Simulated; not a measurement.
## The (100) face of wurtzite AlN (16-atom slab): surface electronic structure

How far below the vacuum do the levels of the (100) face of wurtzite AlN (16-atom slab) lie, and where along the normal do they sit?

Calculated with an electronic-structure code; DFT, PBE, plane-wave PAW, scalar-relativistic; PAW set soft_1.

Report form: the programs' logs are mostly left out.

The database entry behind the starting cell differs from later determinations by our own check (inner coordinate u about 0.002 short), so it need not match the best structure at ambient conditions.

## 1. Set-up

It takes space group P6_3mc (No. 186, hexagonal). The conventional cell has a = 3.113 Å, b = 3.113 Å, c = 4.981 Å, α = 90.00°, β = 90.00°, γ = 120.00°. Nearest to Al lie 4 N at 1.89 Å. Nearest to N lie 4 Al at 1.89 Å. Farther neighbours and most contacts between anions are not listed.

## 2. The crystal that the slab is cut from

The crystal itself, as given and without relaxation, is the reference for what the surface changes.

File input.yaml:

```yaml
crystal:
  lattice:
    - [3.113, 0.0, 0.0]
    - [-1.5565, 2.695937082, 0.0]
    - [0.0, 0.0, 4.981]
  atoms:
    - { symbol: Al, position: [0.6666666667, 0.3333333333, 0.5] }
    - { symbol: Al, position: [0.3333333333, 0.6666666667, 0.0] }
    - { symbol: "N", position: [0.6666666667, 0.3333333333, 0.88] }
    - { symbol: "N", position: [0.3333333333, 0.6666666667, 0.38] }
kpoints:
  mp_grid: { grid: [12, 12, 6] }
scf:
  occupations: { method: fermi_dirac, width: 0.02 }
  n_extra_bands: 12
hamiltonian:
  xc: pbe
  pseudopotentials: { kind: paw, paw: { folder: soft_1 } }
output:
  forces: true
  stress: true
  dos:
    projected: true
    de: 0.05
    e_range: [-30, 12]
    nscf_kmesh: { grid: [18, 18, 8] }
```

Command:

```console
$ dft run input.yaml --threads 4 --pin off --max-ram 14336MiB --backend cpu --events-out ev --progress --plain --runs-dir out
```

The job ended after 8.3 s (4 threads of Intel Xeon at 2.50GHz (Skylake/Cascade Lake), shared host; peak memory 0.41 GiB).

Numbers from this step:

| Property | Result |
| --- | --- |
| free energy | -1848.5095 eV |
| Fermi energy | 9.225 eV |
| symmetry operations | 12 |
| pressure | 3.637 GPa |
| gap on the k-mesh | 4.214 eV |
| zero of energy | valence-band maximum |
| share of occupied states in no projected shell | 0.0069 of the occupied states in the window |

This run's widths, added to any smearing of the DOS itself: Gaussian 0.3 eV, Lorentzian 0.2 eV plus 0.03 an eV of depth. The intensity by binding energy, zero at the valence-band maximum; values in % of the maximum within 13 eV:

| binding energy (eV) | 21.2 eV | 150 eV | 1486.7 eV | 5950 eV | 8047.8 eV |
| --- | --- | --- | --- | --- | --- |
| -1.0 | 1.77 | 1.71 | 0.347 | 0.306 | 0.310 |
| -0.5 | 3.31 | 3.06 | 0.505 | 0.407 | 0.411 |
| 0.0 | 13.3 | 11.6 | 1.24 | 0.729 | 0.711 |
| 0.5 | 62.0 | 53.6 | 5.02 | 2.42 | 2.30 |
| 1.0 | 98.3 | 86.8 | 9.78 | 5.91 | 5.79 |
| 1.5 | 73.7 | 67.5 | 10.1 | 7.82 | 7.90 |
| 2.0 | 57.7 | 54.7 | 10.2 | 9.02 | 9.22 |
| 2.5 | 43.7 | 43.4 | 10.6 | 10.5 | 10.8 |
| 3.0 | 35.7 | 37.4 | 11.3 | 12.0 | 12.4 |
| 3.5 | 29.6 | 33.0 | 12.1 | 13.3 | 13.9 |
| 4.0 | 30.6 | 36.1 | 15.9 | 18.4 | 19.2 |
| 4.5 | 36.6 | 43.0 | 19.7 | 23.6 | 24.8 |
| 5.0 | 39.6 | 45.1 | 20.4 | 25.1 | 26.5 |
| 5.5 | 18.7 | 21.3 | 9.69 | 12.1 | 12.8 |
| 6.0 | 4.74 | 5.63 | 2.64 | 3.19 | 3.35 |
| 6.5 | 1.94 | 2.56 | 1.30 | 1.50 | 1.55 |
| 7.0 | 1.17 | 1.76 | 1.00 | 1.11 | 1.14 |
| 7.5 | 0.806 | 1.46 | 0.926 | 0.995 | 1.02 |
| 8.0 | 0.601 | 1.35 | 0.957 | 1.01 | 1.02 |
| 8.5 | 0.470 | 1.38 | 1.07 | 1.11 | 1.12 |
| 9.0 | 0.380 | 1.51 | 1.26 | 1.30 | 1.31 |
| 9.5 | 0.315 | 1.79 | 1.58 | 1.62 | 1.63 |
| 10.0 | 0.266 | 2.27 | 2.11 | 2.14 | 2.15 |
| 10.5 | 0.228 | 3.15 | 3.01 | 3.05 | 3.05 |
| 11.0 | 0.198 | 4.90 | 4.79 | 4.82 | 4.83 |
| 11.5 | - | 9.16 | 9.05 | 9.07 | 9.07 |
| 12.0 | - | 24.7 | 24.5 | 24.4 | 24.4 |
| 12.5 | - | 83.3 | 82.8 | 82.2 | 82.1 |
| 13.0 | - | 93.6 | 94.2 | 94.9 | 95.1 |
| 13.5 | - | 61.2 | 62.4 | 64.1 | 64.4 |
| 14.0 | - | 37.5 | 39.0 | 40.9 | 41.3 |
| 14.5 | - | 23.0 | 24.6 | 26.4 | 26.9 |
| 15.0 | - | 11.9 | 13.0 | 14.2 | 14.5 |
| 15.5 | - | 5.19 | 5.53 | 5.92 | 6.01 |
| 16.0 | - | 2.92 | 3.03 | 3.20 | 3.23 |
| 16.5 | - | 1.96 | 2.00 | 2.09 | 2.11 |

Maxima picked by a test of local sharpness, so broad peaks and shoulders can be missing; peaks within 0.45 eV of a curve's cut are left out. Valence peaks, by row:

| photon energy (eV) | binding energy (eV) | height (% of the maximum within 13 eV) | main shell | its share (%) |
| --- | --- | --- | --- | --- |
| 21.2 | 4.831 | 43.18 | N 2p | 98.25 |
| 21.2 | 0.9309 | 100 | N 2p | 99.82 |
| 150 | 12.78 | 100 | N 2s | 93.06 |
| 150 | 4.781 | 49.69 | N 2p | 70.69 |
| 150 | 0.9309 | 87.99 | N 2p | 93.99 |
| 1487 | 12.78 | 100 | N 2s | 94.01 |
| 1487 | 4.781 | 22.48 | Al 3s | 57.67 |
| 5950 | 12.78 | 100 | N 2s | 92.63 |
| 5950 | 4.781 | 27.36 | Al 3s | 75.21 |
| 8048 | 12.78 | 100 | N 2s | 92.19 |
| 8048 | 4.831 | 28.82 | Al 3s | 78.05 |

Recipe: projected DOS times atomic cross section and asymmetry factor (linear light, 10° from the polarisation), occupied states only, Fermi edge at 300 K, a Lorentzian width of 0.2 eV growing by 0.03 eV per eV of binding energy, and a resolution of 0.3 eV. Curves are cut 10 eV under the photon energy, above any shell that the free atom's threshold puts out of reach, or at the lower edge of the window: 11.2 eV at 21.2 eV, 16.6 eV at 150 eV, 16.6 eV at 1486.7 eV, 16.6 eV at 5950 eV and 16.6 eV at 8047.8 eV. Matrix elements of the solid and inelastic losses aren't modelled, nor non-dipole terms, which matter above 3 keV.

Share of each shell in the spectrum's area (%), by photon energy:

| shell | 21.2 eV | 150 eV | 1486.7 eV | 5950 eV | 8047.8 eV |
| --- | --- | --- | --- | --- | --- |
| Al 3s | 0.6 | 3.9 | 17.7 | 27.4 | 29.2 |
| Al 3p | 0.1 | 5.4 | 3.2 | 1.0 | 0.7 |
| N 2s | 0.0 | 41.0 | 73.4 | 70.6 | 69.3 |
| N 2p | 99.3 | 49.7 | 5.7 | 1.1 | 0.8 |

At this lattice the functional leaves a pressure of 3.6 GPa, which widens the bands against the functional's own equilibrium.

## 3. Relaxing the atoms

System of this step: AlN. The cell holds 16 atoms: 8 Al and 8 N. Cell: a = 3.113 Å, b = 4.981 Å, c = 21.986 Å, α = 90.0°, β = 90.0°, γ = 90.0°. It derives from AlN. How the cell was made: stoichiometric; both faces alike. Regions: L1, 2 atoms (1 N and 1 Al); L2, 2 atoms (1 N and 1 Al); L3, 2 atoms (1 Al and 1 N); mid, 4 atoms (2 Al and 2 N); rest, 6 atoms (3 Al and 3 N). Vacuum lies along c.

The cut or typed positions aren't at rest, and spectra shift with geometry, so the relaxation comes first. 8 atoms are held to stand for the bulk.

File input.yaml:

```yaml
crystal:
  lattice:
    - [3.113, 0.0, 0.0]
    - [0.0, 4.981, 0.0]
    - [0.0, 0.0, 21.98645694]
  atoms:
    - { symbol: Al, position: [1.0, 0.5, 0.704363463] }
    - { symbol: "N", position: [1.0, 0.12, 0.704363463] }
    - { symbol: Al, position: [0.5, 0.0, 0.66349077] }
    - { symbol: "N", position: [0.5, 0.62, 0.66349077] }
    - { symbol: "N", position: [0.5, 0.12, 0.581745385] }
    - { symbol: Al, position: [0.5, 0.5, 0.581745385] }
    - { symbol: Al, position: [1.0, 0.0, 0.540872693] }
    - { symbol: "N", position: [1.0, 0.62, 0.540872693] }
    - { symbol: Al, position: [1.0, 0.5, 0.459127307] }
    - { symbol: "N", position: [1.0, 0.12, 0.459127307] }
    - { symbol: Al, position: [0.5, 0.0, 0.418254615] }
    - { symbol: "N", position: [0.5, 0.62, 0.418254615] }
    - { symbol: Al, position: [0.5, 0.5, 0.33650923] }
    - { symbol: "N", position: [0.5, 0.12, 0.33650923] }
    - { symbol: "N", position: [1.0, 0.62, 0.295636537] }
    - { symbol: Al, position: [1.0, 0.0, 0.295636537] }
kpoints:
  mp_grid: { grid: [8, 4, 1] }
scf:
  occupations: { method: fermi_dirac, width: 0.02 }
  n_extra_bands: 13
hamiltonian:
  xc: pbe
  pseudopotentials: { kind: paw, paw: { folder: soft_1 } }
output:
  forces: true
  write_potential: true
  volumetric_format: []
relax:
  f_tol: 0.03
  max_steps: 45
  constraints: [{ sites: [4, 5, 6, 7, 8, 9, 10, 11] }]
```

Run time: 54 s. Hardware: 4 threads; peak memory 0.73 GiB.

The steps of the relaxation:

| step | energy less that of the first step (eV) | largest force component (eV/Å) |
| --- | --- | --- |
| 1 | 0.0000 | 1.7897 |
| 2 | -0.6302 | 1.0412 |
| 3 | -0.8618 | 0.7480 |
| 4 | -0.8936 | 0.0623 |
| 5 | -0.8936 | 0.0636 |
| 6 | -0.8944 | 0.0233 |

Forces are held to the 4 operations that the run works with; a distortion that breaks them can't arise in this run.

The atoms that moved most (Å):

| atom | dx | dy | dz | length |
| --- | --- | --- | --- | --- |
| Al16 | 0.000 | -0.111 | 0.205 | 0.233 |
| Al1 | 0.000 | -0.111 | -0.205 | 0.233 |
| Al3 | 0.000 | 0.050 | 0.100 | 0.112 |
| Al13 | 0.000 | 0.050 | -0.100 | 0.112 |
| N14 | 0.000 | 0.035 | -0.044 | 0.056 |
| N4 | 0.000 | 0.035 | 0.044 | 0.056 |
| N2 | 0.000 | 0.023 | -0.003 | 0.023 |
| N15 | 0.000 | 0.023 | 0.003 | 0.023 |

The relaxed structure:

```cif
data_structure
_symmetry_space_group_name_H-M 'P 1'
_symmetry_Int_Tables_number 1
_cell_length_a 3.1130
_cell_length_b 4.9810
_cell_length_c 21.9865
_cell_angle_alpha 90.000
_cell_angle_beta 90.000
_cell_angle_gamma 90.000
_cell_volume 340.92
loop_
_atom_site_label
_atom_site_type_symbol
_atom_site_fract_x
_atom_site_fract_y
_atom_site_fract_z
_atom_site_occupancy
Al1 Al 0.00000 0.47770 0.69503 1
N2 N 0.00000 0.12453 0.70425 1
Al3 Al 0.50000 0.01010 0.66803 1
N4 N 0.50000 0.62709 0.66548 1
N5 N 0.50000 0.12000 0.58175 1
Al6 Al 0.50000 0.50000 0.58175 1
Al7 Al 0.00000 0.00000 0.54087 1
N8 N 0.00000 0.62000 0.54087 1
Al9 Al 0.00000 0.50000 0.45913 1
N10 N 0.00000 0.12000 0.45913 1
Al11 Al 0.50000 0.00000 0.41825 1
N12 N 0.50000 0.62000 0.41825 1
Al13 Al 0.50000 0.51010 0.33197 1
N14 N 0.50000 0.12709 0.33452 1
N15 N 0.00000 0.62453 0.29575 1
Al16 Al 0.00000 0.97770 0.30497 1
```

A gap read on the k-mesh alone can miss the band edges.

This step gave:

| Item | Value |
| --- | --- |
| free energy | -7389.8218 eV |
| Fermi energy | 2.113 eV |
| symmetry operations | 4 |
| gap on the k-mesh | 2.610 eV |
| ionisation potential, upper face | 5.593 eV |
| upper vacuum level less the lowest empty level (Kohn–Sham affinity) | 2.983 eV |
| ionisation potential, lower face | 5.593 eV |

The relaxation ends 56 meV an atom lower, with a largest force component of 0.023 eV/Å on the free atoms.

## 4. Layer-resolved bands, DOS and potential

This is the main run. States are solved along the surface zone's path and weighed by where they lie along the normal, since photoemission sees the top layers.

File input.yaml:

```yaml
crystal:
  lattice:
    - [3.113, 0.0, 0.0]
    - [0.0, 4.981, 0.0]
    - [0.0, 0.0, 21.98645694]
  atoms:
    - { symbol: Al, position: [1.0, 0.4777008099, 0.6950329059] }
    - { symbol: "N", position: [1.0, 0.1245307879, 0.7042487641] }
    - { symbol: Al, position: [0.5, 0.0101033215, 0.668031115] }
    - { symbol: "N", position: [0.5, 0.6270899344, 0.6654828157] }
    - { symbol: "N", position: [0.5, 0.12, 0.581745385] }
    - { symbol: Al, position: [0.5, 0.5, 0.581745385] }
    - { symbol: Al, position: [1.0, 0.0, 0.540872693] }
    - { symbol: "N", position: [1.0, 0.62, 0.540872693] }
    - { symbol: Al, position: [1.0, 0.5, 0.459127307] }
    - { symbol: "N", position: [1.0, 0.12, 0.459127307] }
    - { symbol: Al, position: [0.5, 0.0, 0.418254615] }
    - { symbol: "N", position: [0.5, 0.62, 0.418254615] }
    - { symbol: Al, position: [0.5, 0.5101033215, 0.331968885] }
    - { symbol: "N", position: [0.5, 0.1270899344, 0.3345171843] }
    - { symbol: "N", position: [1.0, 0.6245307879, 0.2957512359] }
    - { symbol: Al, position: [1.0, -0.0222991901, 0.3049670941] }
kpoints:
  mp_grid: { grid: [8, 6, 1] }
scf:
  occupations: { method: fermi_dirac, width: 0.02 }
  n_extra_bands: 13
hamiltonian:
  xc: pbe
  pseudopotentials: { kind: paw, paw: { folder: soft_1 } }
output:
  forces: true
  write_potential: true
  volumetric_format: []
  dos:
    projected: true
    de: 0.05
    e_range: [-30, 12]
    method: { smearing: { sigma: 0.12, scheme: gaussian } }
  eigenstates:
    kpoints:
      - [0.5, 0.0, 0.0]
      - [0.45833333, 0.0, 0.0]
      - [0.41666667, 0.0, 0.0]
      - [0.375, 0.0, 0.0]
      - [0.33333333, 0.0, 0.0]
      - [0.29166667, 0.0, 0.0]
      # [... 28 more points ...]
      - [0.5, 0.16666667, 0.0]
      - [0.5, 0.08333333, 0.0]
    e_range: [-8.0, 6.0]
    unfold:
      supercell_matrix: [[1, 0, 0], [0, 1, 0], [0, 0, 1]]
      layers:
        axis: 3
        edges: [0.12136, 0.376386, 0.419364, 0.580636, 0.623613, 0.886178]
```

Elapsed: 46 s, on 4 threads; peak memory 0.99 GiB.

Numbers from this step:

| Property | Result |
| --- | --- |
| free energy | -7389.8219 eV |
| Fermi energy | 2.116 eV |
| share of occupied states in no projected shell | 0.0081 of the occupied states in the window |

A(k,E), total over k along the path and E. Zero: valence-band maximum.

Values in eV⁻¹, 12 rows by 16 columns, each cell a mean:
```
3.2 2.9 2.6 2.9 3.3 3.5 3.5 4.2 4.5 4.1 3.7 3.3 3.4 3.7 4.0 3.4
1.8 1.7 1.6 1.7 2.3 2.8 2.7 2.0 1.8 1.1 1.0 1.8 2.7 2.6 1.7 1.8
1.6 1.7 1.6 0.8 0.3 0.3 0.4 0.6 0.7 1.2 1.6 1.7 1.7 1.7 1.6 1.6
0.2 0.2 0.3 1.1 1.6 1.6 1.6 1.4 1.2 0.7 0.3 0.2 0.2 0.2 0.2 0.2
0.1 0.1 0.1 0.2 0.2 0.3 0.2 0.2 0.2 0.2 0.1 0.1 0.1 0.1 0.1 0.1
0.3 0.4 0.5 0.6 0.6 0.6 0.5 0.5 0.5 0.5 0.5 0.6 0.6 0.5 0.4 0.3
2.0 2.2 3.1 4.1 5.7 6.5 5.9 4.5 3.9 2.9 2.4 2.4 2.3 2.2 2.0 2.0
4.4 4.4 4.0 4.9 4.7 4.2 4.7 6.3 7.2 7.0 7.1 7.1 7.1 6.8 5.9 4.9
4.0 4.0 4.2 3.4 3.4 3.3 3.7 4.1 3.0 3.6 2.7 2.5 3.1 3.9 4.3 3.7
5.5 5.2 4.7 4.1 2.6 2.2 2.1 2.0 3.2 3.5 3.2 2.1 1.3 0.8 2.0 5.0
3.0 4.1 4.1 2.9 2.3 2.1 2.6 2.7 2.1 2.6 4.5 4.8 3.2 2.9 3.8 3.2
1.9 1.0 0.7 1.3 2.0 2.2 1.7 1.3 1.4 1.1 0.7 1.8 3.6 3.8 2.8 2.1
```
Columns: k along the path (Å⁻¹) from 0 to 3.28 (not evenly spaced); rows upwards: E (eV) from -6.37 to 6.66.

A(k,E), top over k along the path and E. Zero: valence-band maximum.

Ten even steps from '0' (0.04 eV⁻¹) to '9' (2.16 eV⁻¹), each cell a mean:
```
4233234432334433356666543444555565444
4432111223443344444332332222333444444
1121111222333333222221001233444321111
0111100000001001100000000000000000000
4445431000000000000000123444444433444
0000124442100013444555432100000111000
0000000013444442111100000000000000000
0000000000001000000000000000000000000
0000000000000000000000000000000000000
0000000000000000000000000000000000000
0000000111111100000000111111111110000
5554444455689887766654444444444445555
1112234568877777654555333333322211111
2334555565333333356678999877888787432
7654334433333445678643333455555654677
3343343223555545642344433333322345233
3323444455222223123332222111233223643
7787644532211221223345632221000001257
4455555433222211243333466421000002454
1123553322222234421111235765544454321
4432101122222331111111111145544444444
0000000000011100000000000000133321000
```
Columns: k along the path (Å⁻¹) from 0 to 3.28 (not evenly spaced); rows upwards: E (eV) from -6.37 to 6.66.

A(k,E), middle over k along the path and E. Zero: valence-band maximum.

Ten even steps from '_' (0.03 eV⁻¹) to '@' (4.01 eV⁻¹), each cell a mean:
```
....::--::::::::......::::::......::--------==++++==::..::::--::::::......
----::....________..::::::::..::--::::::::::::....::====--::..::::::::----
................::::::::::::::::....::::....________....::----::::::::::..
______________________________....________________________________________
__________________________________________________________________________
__________________________________________________________________________
__________________________________________________________________________
__________________________________________________________________________
__________________________________________________________________________
__________________________________________________________________________
__________________________________________________________________________
__________........::::------::::::............____________________________
........::----==--==++++++******++------::::::::::::::::::................
--======----::--==++++++++++++**##@@@@@@@@@@%%%%####******####**++**++==--
++++==------==++====------------==++****++======++++****++====++++====**++
::--==========----::::::::::::::==::....::==--::::::::::--==========::::::
--::::::--==++--::::........::--....::......----::......::::..::::--++==--
++++++++==--::--==----------::......::::------::::::::..____________..==++
==++++==--====::::............__..::....::::::::----::..__________..--====
::..::--====::::..............::--..____......--==++++==--::::--====--::::
----::..__....::::::::::::::--::..::::::::::::....::--++********==--------
__________________..........____________________________............______
```
Columns: k along the path (Å⁻¹) from 0 to 3.28 (not evenly spaced); rows upwards: E (eV) from -6.37 to 6.66.

Peaks of A(k,E) at the labelled points: for each region the eleven nearest the zero at most, each over 6 % of that point's highest, and the highest may be left out; weight and spread sum the levels within three half widths or 0.3 eV, so near peaks share levels. Peaks of the spectral function, the first 40 of 131 rows:

| point | weight on | E (eV) | A (1/eV) | weight near the peak | rms spread of levels (eV) |
| --- | --- | --- | --- | --- | --- |
| X | total | -4.49 | 4.898 | 4 | 0.213 |
| X | total | -3.79 | 8.369 | 6 | 0.156 |
| X | total | -3.31 | 3.838 | 4 | 0.32 |
| X | total | -2.95 | 3.974 | 3 | 0.224 |
| X | total | -2.79 | 3.875 | 2 | 0.106 |
| X | total | -2.11 | 7.669 | 5 | 0.142 |
| X | total | -1.87 | 6.679 | 7 | 0.254 |
| X | total | -1.55 | 5.571 | 4 | 0.165 |
| X | total | -1.03 | 2.959 | 1 | 0 |
| X | total | -0.19 | 4.428 | 2 | 0.019 |
| X | total | 4.09 | 4.371 | 2 | 0.006 |
| X | top | -5.45 | 1.34 | 0.77 | 0.087 |
| X | top | -4.47 | 0.918 | 0.737 | 0.214 |
| X | top | -3.79 | 2.155 | 1.532 | 0.142 |
| X | top | -3.31 | 1.053 | 0.799 | 0.257 |
| X | top | -2.77 | 0.898 | 0.35 | 0.089 |
| X | top | -2.13 | 2.244 | 1.299 | 0.125 |
| X | top | -1.53 | 0.895 | 0.592 | 0.174 |
| X | top | -1.03 | 0.615 | 0.197 | 0 |
| X | top | -0.19 | 1.961 | 0.913 | 0.019 |
| X | top | 4.09 | 1.862 | 0.864 | 0.006 |
| X | top | 5.61 | 1.343 | 0.831 | 0.117 |
| X | middle | -5.41 | 2.045 | 1.045 | 0.081 |
| X | middle | -4.53 | 2.258 | 1.526 | 0.2 |
| X | middle | -4.09 | 2.364 | 2.438 | 0.257 |
| X | middle | -3.77 | 3.151 | 2.062 | 0.166 |
| X | middle | -2.97 | 2.08 | 1.209 | 0.166 |
| X | middle | -2.11 | 2.217 | 1.739 | 0.151 |
| X | middle | -1.85 | 2.941 | 2.721 | 0.239 |
| X | middle | -1.57 | 2.67 | 2.003 | 0.154 |
| X | middle | -1.03 | 1.107 | 0.377 | 0 |
| X | middle | -0.21 | 0.347 | 0.118 | 0.019 |
| X | middle | 4.09 | 0.254 | 0.099 | 0.006 |
| Γ | total | -4.79 | 2.867 | 2 | 0.172 |
| Γ | total | -4.45 | 2.903 | 2 | 0.172 |
| Γ | total | -3.81 | 4.627 | 2 | 0.014 |
| Γ | total | -3.03 | 2.86 | 1 | 0 |
| Γ | total | -2.41 | 5.851 | 3 | 0.074 |
| Γ | total | -1.61 | 4.535 | 4 | 0.213 |
| Γ | total | -1.35 | 5.248 | 4 | 0.259 |

(Continued in part 2 of 3.)

[Logs are printed without paths, hosts, clocks, repeated set-up lines and the standing remarks that a program may print on its own settings, such as how far it seeks lower states.]

[Hosts, paths, dates, database ids (printed as entryN), source tags and the programs' standing remarks are cut or masked in the printed files.]

[Maps of the electrostatic potential energy from the program leave out the sawtooth potential of an applied field or a dipole correction, so their vacuum need not be flat; work functions include it.]
